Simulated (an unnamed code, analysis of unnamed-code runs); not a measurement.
# V_F in KAuF4 (I4/mcm), charge 0, part 2 of 2

Wanted: the geometry of V_F at charge 0 in KAuF4 (I4/mcm), and the states that it brings. We take a cell of 48 host atoms with 1 F taken out.

unnamed code; plane-wave PAW DFT, PBEsol; relaxation and single points of a defect supercell.

So far: The starting structure; Relaxation, PBEsol.

### Step 3. Single point

Level of this step: plane-wave PAW DFT, PBEsol; single point of a neutral defect supercell on the structure relaxed with PBEsol (unnamed code).

This run also reports how far each state near the gap is spread, and the spin density at the nuclei.

File q0_M1.point/input.yaml:

```yaml
crystal:
  checkpoint: "../q0_M1.relax_smeared.run"
  host: checkpoint
basis:
  ecutwfc: 420
  xc_grid: 2
hamiltonian:
  xc: pbesol
kpoints:
  mp_grid: { grid: [1, 1, 1] }
magnetization:
  spin_polarized: true
  initial_magnetization: 1
  spin_locking: { lock_magnetization: hard }
scf:
  occupations: { method: fermi_dirac, width: 0.01 }
  max_iter: 100
output:
  forces: true
  eigenvalues: true
  charged_corrections:
    epsilon: [2.29, 2.29, 2.43]
    static_epsilon: [4.58, 4.58, 4.68]
    defect_position: [0.410765, 0.25, 0.380551]
  eigenstates: { localisation: true }
  populations: true
  efg: {}
  band_densities: [{ bands: [v1, v1] }, { bands: [c1, c1] }]
  write_density: true
  write_potential: true
  volumetric_format: npy
  elf: true
checkpoint:
  read: "../q0_M1.relax_smeared.run"
  write: "../q0_M1.point.run"
  compress: false
  write_wavefunctions: false
  write_every: 100000
```

On the command line:

```sh
$ dft run input.yaml --threads 4 --pin off --max-ram 7536MiB --backend cpu --events-out ev --progress --plain --runs-dir out
```

Numbers of over 12 decimals in the logs are rounded to 6 here.

What it wrote:

```text
[...]
crystal.checkpoint: the structure is that of <dir>, a `relax` run, at its step 10: its result, under pbesol at a charge of 0 e; 47 atoms read, 0 with a starting moment; crystal.structure_sha256 for this input is
Au: output.efg is read without spin–orbit coupling, which moves field gradients at and beside such atoms by some per cent and up to a factor of two; PAW files take it under magnetization.noncollinear and magnetization.spin_orbit
[...]
Crystal: 47 atoms, lattice volume = 829.803 Å³
Basis set: ecut = 420 eV, 16165 PW (Γ), exchange–correlation on 120×120×160 points (8 copies of the dense FFT grid, shifted against one another)
Bands: 268, of which v1, the nominal top of the filled ones, is band 221 counted from 1 (220 counted from 0)
Symmetry: 1 space group operations
[...]
k-points: 1
[...]
Stability of the state it starts from, as read at its close in the collinear treatment: not read negative (Ritz values of 1 − χ₀K, real part plus size of imaginary part, from 1.0 to 1.3, by its mixing steps under no symmetry); [...]
Starting moments: Σ|m| = 1 μB on 47 of 47 sites; this step starts from the density that it was given
[...]
SCF iter   1: F=—  HF=-140994.494878 eV  |F-HF|=—  |Δ(HF+E_count)|=         —  Δρ=8.53e-7 (↑8.38e-7 ↓8.53e-7)  dr2=3.57e-8  dr2_m=8.24e-11  M=1.000 μB ∫|m|=1.064 μB  β_m=0.30  ethr=2.56e-11  ⟨swp⟩=4.0  Hψ=1357  notcnv=0
[...]
SCF iter   2: F=-140994.494878 eV  HF=-140994.494878 eV  |F-HF|=2.56e-8  |Δ(HF+E_count)|=   1.17e-8  Δρ=5.95e-7 (↑5.94e-7 ↓5.95e-7)  dr2=2.25e-8  dr2_m=4.23e-11  M=1.000 μB ∫|m|=1.064 μB  ethr=8.10e-12  ⟨swp⟩=7.0  Hψ=2523  notcnv=0
SCF 1 converged in 2 iterations: F = -140994.494878 eV  dr2 = 2.25e-8
[...]
SCF converged after 2 iterations
[...]
Magnetization: 1.0000 μB (221.0000 up, 220.0000 down)
Absolute magnetization: 1.0594 μB (∫|ρ↑−ρ↓|, with the PAW one-centre terms)
[...]
Per-site moments (μB) at R_I (Å): [(0.000709515, 1.069266), (0.000144838, 1.086748), (0.00030443, 1.090386), [... 44 left out ...]
Free energy (F): -140994.494878 eV
[...]
Internal energy: -140994.494878 eV  (E = F + TS)
E sigma→0 (E₀):  -140994.494878 eV
Fermi energy:    3.835833 (↑ 4.173004, ↓ 3.621243) eV
[...]
--- Forces (eV/Å), atoms counted from 1 ---
  atom   1  K      0.00085366    -0.00126512     0.00235295
  atom   2  K      0.00030210    -0.00011257     0.00008242
  atom   3  K     -0.00102786     0.00093674     0.00074091
  [... 4 atoms left out ...]
  atom   8  K      0.00120534    -0.00104127     0.00076623
  atom   9  Au    -0.00575310    -0.00315989    -0.00083890
  [... 5 atoms left out ...]
  atom  15  Au     0.00851688     0.00750657     0.00093752
  [... 5 atoms left out ...]
  atom  21  F      0.00099113    -0.00022779    -0.00116875
  [... 7 atoms left out ...]
  atom  29  F      0.00073567    -0.00003838     0.00027403
  atom  30  F     -0.00115525    -0.00178469     0.00001452
  [... 1 atom left out ...]
  atom  32  F      0.00163035     0.00029273     0.00376145
  [... 12 atoms left out ...]
  atom  45  F     -0.00042396     0.00137918     0.00075619
  atom  46  F     -0.00236211    -0.00105812     0.00023622
  [... 1 atom left out ...]
  max |Σ_I F_I| component: 1.03e-4 eV/Å
--- PAW observables at the nuclei: V_zz in 10²¹ V/m², potentials from the cell's mean, atoms counted from 1 ---
  [... 4 lines on atoms farther from the defect left out ...]
  atom   3  K  V_zz =    +1.438982   η = 0.2027   by run symmetry: allowed
            electrostatic potential = -2065.125800 V   contact ρ = 34664.745199 e/Å³   contact ρ_s (e/Å³): all electrons +0.013803, valence +0.013851
  [... 8 lines on atoms farther from the defect left out ...]
  atom   8  K  V_zz =    +1.438752   η = 0.2019   by run symmetry: allowed
[...]
atom   9  Au V_zz =   +17.805733   η = 0.5439   by run symmetry: allowed
[...]
atom  15  Au V_zz =   -26.056699   η = 0.0578   by run symmetry: allowed
[...]
atom  21  F  V_zz =   +18.340224   η = 0.0137   by run symmetry: allowed
[...]
atom  29  F  V_zz =   +22.265442   η = 0.0495   by run symmetry: allowed
[...]
atom  30  F  V_zz =   +22.293234   η = 0.0734   by run symmetry: allowed
[...]
atom  32  F  V_zz =   +18.107032   η = 0.0395   by run symmetry: allowed
[...]
atom  45  F  V_zz =   +22.266486   η = 0.0495   by run symmetry: allowed
[...]
atom  46  F  V_zz =   +22.292724   η = 0.0734   by run symmetry: allowed
[...]
--- Band table (eV) ---
[...]
--- Löwdin populations: 47 sites ---
  site symbol       q [e]    m [muB]
     0      K      8.1599     0.0009
     1      K      8.1596     0.0001
     2      K      8.1559     0.0045
  [... 4 atoms left out ...]
     7      K      8.1559     0.0045
     8     Au     17.9204     0.5704
  [... 5 atoms left out ...]
    14     Au     17.4862     0.0005
  [... 5 atoms left out ...]
    20      F      7.5795     0.0520
  [... 7 atoms left out ...]
    28      F      7.5332     0.0030
    29      F      7.5357     0.0001
  [... 1 atom left out ...]
    31      F      7.5780     0.0516
  [... 12 atoms left out ...]
    44      F      7.5332     0.0030
    45      F      7.5357     0.0001
  [... 1 atom left out ...]
  spilling = 0.004114 (of n_electrons = 441.000000)
--- Band densities, each state counted as filled ---
  window                                       electrons  max residual (eV)  cut levels
  bands: [v1, v1]                    1.000000 + 1.000000             3.5e-5           0
  bands: [c1, c1]                    1.000000 + 1.000000             9.5e-6           0
```

Elapsed: 5.6 s, on 4 threads of AMD EPYC 9R45, shared host; peak memory 1.5 GiB; 20 s of CPU time.

From eigenstates.tsv, first k-point; energies on the run's zero. The participation number counts the atoms that a state is spread over, of 47; bands count from 0.

```
spin  band  energy (eV)  occupation  participation  largest share on  share
down   214        2.391        1.00            8.6              Au10   0.26
down   215        2.483        1.00            9.8              Au12   0.20
down   216        2.496        1.00            9.8              Au15   0.19
down   217        2.681        1.00            4.9               Au9   0.38
down   218        2.822        1.00            2.5               Au9   0.56
down   219        2.967        1.00            3.4               Au9   0.46
down   220        4.276        0.00            2.5               Au9   0.57
down   221        4.951        0.00           13.3              Au13   0.15
down   222        4.999        0.00            8.0              Au10   0.23
down   223        5.071        0.00           12.8              Au16   0.15
down   224        5.140        0.00            4.3              Au11   0.43
  up   215        2.483        1.00            9.9              Au12   0.20
  up   216        2.496        1.00            9.8              Au15   0.19
  up   217        2.543        1.00            7.4               Au9   0.25
  up   218        2.713        1.00            2.6               Au9   0.55
  up   219        2.812        1.00            3.7               Au9   0.44
  up   220        3.396        1.00            2.8               Au9   0.56
  up   221        4.950        0.00           13.3              Au13   0.15
  up   222        4.996        0.00            8.1              Au10   0.23
  up   223        5.071        0.00           12.8              Au16   0.15
  up   224        5.136        0.00            4.3              Au11   0.42
  up   225        5.210        0.00           12.8              Au14   0.15
```

Under PBEsol at the zone centre alone, the highest filled state is spin up, spread over 3 of 47 atoms, and the lowest empty one, 0.88 eV above it, is spin down, spread over 3 of 47 atoms.

Valence electrons by atom (Löwdin), nearest atoms first, with the excess over far atoms of the same element, which can also hold differences between inequivalent host sites (the log counts sites from 0):

```
atom  distance from the centre (Å)  electrons  excess
 Au9                          1.98     17.920   0.431
 F32                          2.60      7.578   0.049
  K8                          2.84      8.156  -0.004
 F21                          2.84      7.580   0.051
  K3                          2.85      8.156  -0.004
 F30                          3.12      7.536   0.007
 F46                          3.13      7.536   0.007
 F45                          3.16      7.533   0.004
```

The largest moments in the atoms' spheres: Au9 0.35, F17 0.24, F32 0.04, F21 0.04, F29 0.00, F45 0.00 μB.

Isotropic hyperfine couplings from the contact spin densities (Fermi contact term with core polarisation, no dipolar part), the largest:

```
atom  isotope  distance from the centre (Å)  contact spin density (e/Å³)  A (MHz)
 F17      19F                          4.06                        0.619    386.2
 Au9    197Au                          1.98                         31.3    361.1
 F21      19F                          2.84                       0.0503     31.3
 F32      19F                          2.60                       0.0398     24.8
 F45      19F                          3.16                       0.0384     23.9
 F29      19F                          3.17                       0.0383     23.9
 F26      19F                          7.05                       0.0106      6.6
 F37      19F                          4.19                      0.00543      3.4
 F41      19F                          4.18                      0.00540      3.4
 F19      19F                          3.27                      0.00400      2.5
```

Spin density in the ac plane at fractional y = 0.250, through the centre, with atoms of Au and F within 0.45 Å of it.

Values in units of 1e-1 e/Å³, 13 rows by 16 columns, each cell a mean:
```
0.0 0.0 0.0 0.0 0.0 0.0 0.0 0.0 0.0 0.0 0.0 0.0 0.0 0.0 0.0 0.0
0.0 0.0 0.0 0.0 0.0 0.0 0.0 0.0 0.0 0.0 0.0 0.0 0.0 0.0 0.0 0.0
0.0 0.0 0.0 0.0 0.0 0.0 0.0 0.0 0.0 0.0 0.0 0.0 0.0 0.0 0.0 0.0
0.2 0.1 0.0 0.0 0.0 0.0 0.0 0.0 0.0 0.0 0.0 0.0 0.0 0.0 0.0 0.1
2.3 3.8 0.7 0.0 0.0 0.1 0.4 0.5 0.1 0.0 0.0 0.0 0.0 0.0 0.0 0.2
0.1 1.5 0.6 1.6 1.0 0.5 0.3 0.2 0.0 0.0 0.0 0.0 0.0 0.0 0.0 0.0
0.0 0.0 0.5 3.3 2.9 1.4 0.3 0.1 0.0 0.0 0.0 0.0 0.0 0.0 0.0 0.0
0.0 0.7 0.2 0.5 1.3 1.5 0.4 0.1 0.0 0.0 0.0 0.0 0.0 0.0 0.0 0.0
0.2 0.5 0.0 0.0 0.1 0.1 0.1 0.0 0.0 0.0 0.0 0.0 0.0 0.0 0.0 0.0
0.0 0.0 0.0 0.0 0.0 0.0 0.0 0.0 0.0 0.0 0.0 0.0 0.0 0.0 0.0 0.0
0.0 0.0 0.0 0.0 0.0 0.0 0.0 0.0 0.0 0.0 0.0 0.0 0.0 0.0 0.0 0.0
0.0 0.0 0.0 0.0 0.0 0.0 0.0 0.0 0.0 0.0 0.0 0.0 0.0 0.0 0.0 0.0
0.0 0.0 0.0 0.0 0.0 0.0 0.0 0.0 0.0 0.0 0.0 0.0 0.0 0.0 0.0 0.0
```
Columns run along a (8.6 Å), rows up along c (11.3 Å). Atoms in or near the plane, at fractional coordinates: Au at (0.24, 0.50), Au at (0.75, 0.00), Au at (0.25, 0.00), Au at (0.75, 0.50), F at (0.07, 0.63), F at (0.59, 0.13), F at (0.08, 0.38), F at (0.59, 0.89), F at (0.91, 0.88), F at (0.42, 0.61), F at (0.91, 0.12).

Electrostatic potential energy in the ac plane at fractional y = 0.250, through the centre, with atoms of Au and F within 0.45 Å of it. With pseudopotentials it is smooth inside the atoms' cores, unlike the true potential.

Values in eV, 13 rows by 16 columns, each cell a mean:
```
 10   8  -3 -30 -34 -15   5   9   5  -8 -13 -32 -35 -19  -8   2
  9  10   8   6   5   7   9   9 -12 -37 -18   5   5  -9 -37 -23
  9  10  10  10  10  10   9   9   8   5   9  10  10   9   5   7
  8   8  10  10  10  10  10   9   9   9  10  10  10  10  10  10
-22 -33  -4   8   8   4 -22 -17   7  10   9   8   8   9  10   9
  0 -10  -6 -22 -23 -10 -21 -13   8   8  -2 -22 -25  -6   7  10
 10   6 -19 -45 -45 -25   4   9   9   6 -16 -44 -46 -25   4  10
 -7 -25 -12 -11 -12   0   7   8   9   8   3 -10 -13   1   8  10
 -6 -21  -3   9   9   8   8   8   8   9   9   9   9   9  10  10
  9  10  10  10  10   9   9   8   8   9  10  10  10  10  10   9
  9   9  10  10   9   9   9   9   3 -10   1   9  10   7  -7  -2
  9   9   6  -1  -4   3   8   9  -8 -35 -21  -3  -4 -10 -36 -23
 10   7 -10 -41 -44 -26   4   9   9   4 -15 -42 -44 -26   0   8
```
Columns run along a (8.6 Å; values clipped at the 3rd and 97th percentile), rows up along c (11.3 Å). Atoms in or near the plane, at fractional coordinates: Au at (0.24, 0.50), Au at (0.75, 0.00), Au at (0.25, 0.00), Au at (0.75, 0.50), F at (0.07, 0.63), F at (0.59, 0.13), F at (0.08, 0.38), F at (0.59, 0.89), F at (0.91, 0.88), F at (0.42, 0.61), F at (0.91, 0.12).

Valence density in the ac plane at fractional y = 0.250, through the centre, with atoms of Au and F within 0.45 Å of it. It is the smooth field of the valence electrons, not physical close to the nuclei.

Ten even steps from '0' (0 e/Å³) to '9' (13 e/Å³), each cell a mean:
```
000025641000000025731000
000001110000023101101220
000000000000158300002772
000000000000023100001331
000000000000000000000000
000000000000000000000000
000000000000000000000000
011000000000000000000000
276100000352000000000000
143100001473000000000000
000013310110000013420000
000048951000000048951000
000037741000000036741000
011101100000000001110000
167200000000000000000000
134100000000000000000000
000000000000000000000000
000000000000000000000000
000000000000000000000000
000000000000011100000110
000000000000148300001672
000000000000035200001452
000014430000000013420000
000038962000000038951000
```
Columns run along a (8.6 Å), rows up along c (11.3 Å). Atoms in or near the plane, at fractional coordinates: Au at (0.24, 0.50), Au at (0.75, 0.00), Au at (0.25, 0.00), Au at (0.75, 0.50), F at (0.07, 0.63), F at (0.59, 0.13), F at (0.08, 0.38), F at (0.59, 0.89), F at (0.91, 0.88), F at (0.42, 0.61), F at (0.91, 0.12).

From the caveats of place-levels on the PBEsol run of this state at the zone centre alone, each cut to its opening words:

- charge 0 (1 μB): its only k-point is the zone centre, where a defect's energies can be off by tenths of an eV or more
- charge 0 (1 μB): its displacements don't fall off away from the defect: farther atoms stand 0.064 Å off the host's places
- charge 0 (1 μB): flagged: stability check not made

### Step 4. Outcome

| Property | Result |
| --- | --- |
| charge | 0 |
| total moment | 1.00 μB, locked in the input |
| energy gained in the first finished relaxation of this state as set up | 0.95 eV, from the randomly displaced start |
| largest displacement from the ideal sites | 0.21 Å |
| atoms nearest to the centre | Au 1.98, F 2.60, K 2.84, F 2.84, K 2.85, F 3.12, F 3.13, F 3.16, F 3.17, Au 3.17 Å |
| highest filled state at the first k-point | spin up, spread over 3 of 47 atoms |
| lowest empty state at the first k-point | 0.88 eV above it, spin down, spread over 3 of 47 atoms |
| largest moment in an atom's sphere | 0.35 μB on Au9 |
| largest contact hyperfine coupling | 386 MHz (19F, F17) |

In words: At charge 0 the cell relaxes by 0.95 eV from its start (a figure that depends in part on that start) in its first finished relaxation; after the last one (PBEsol) atoms stand up to 0.21 Å from the ideal sites; at the first k-point the highest filled state is spread over 3 of 47 atoms and the lowest empty one lies 0.88 eV above it. place-levels (PBEsol) holds charge 0 at 1 μB. The energy fell by 0.946 eV from the randomly displaced start; against the sites as typed, F17 ends farthest off, by 0.21 Å, once the mean shift is taken out. Keep in mind: sampling at the zone centre alone can move energies of charged and open-shell states by tenths of an eV or more in cells of this size; the images are only 8.6 Å apart; PBEsol makes the gap too small and tends to spread out bound carriers; spin–orbit coupling, which can matter with heavy atoms, is left out.

[Logs are printed without paths, hosts, clocks, repeated set-up lines and the standing remarks that a program may print on its own settings, such as how far it seeks lower states.]

[Hosts, paths, dates, database ids (printed as entryN), source tags and the programs' standing remarks are cut or masked in the printed files.]

[A defect's name tells the site on which it was built; relaxed atoms can leave that site.]

[For some hosts the program warned that the k-mesh of the response run may be too coarse for force constants and the static dielectric constant; such warnings are not shown here.]
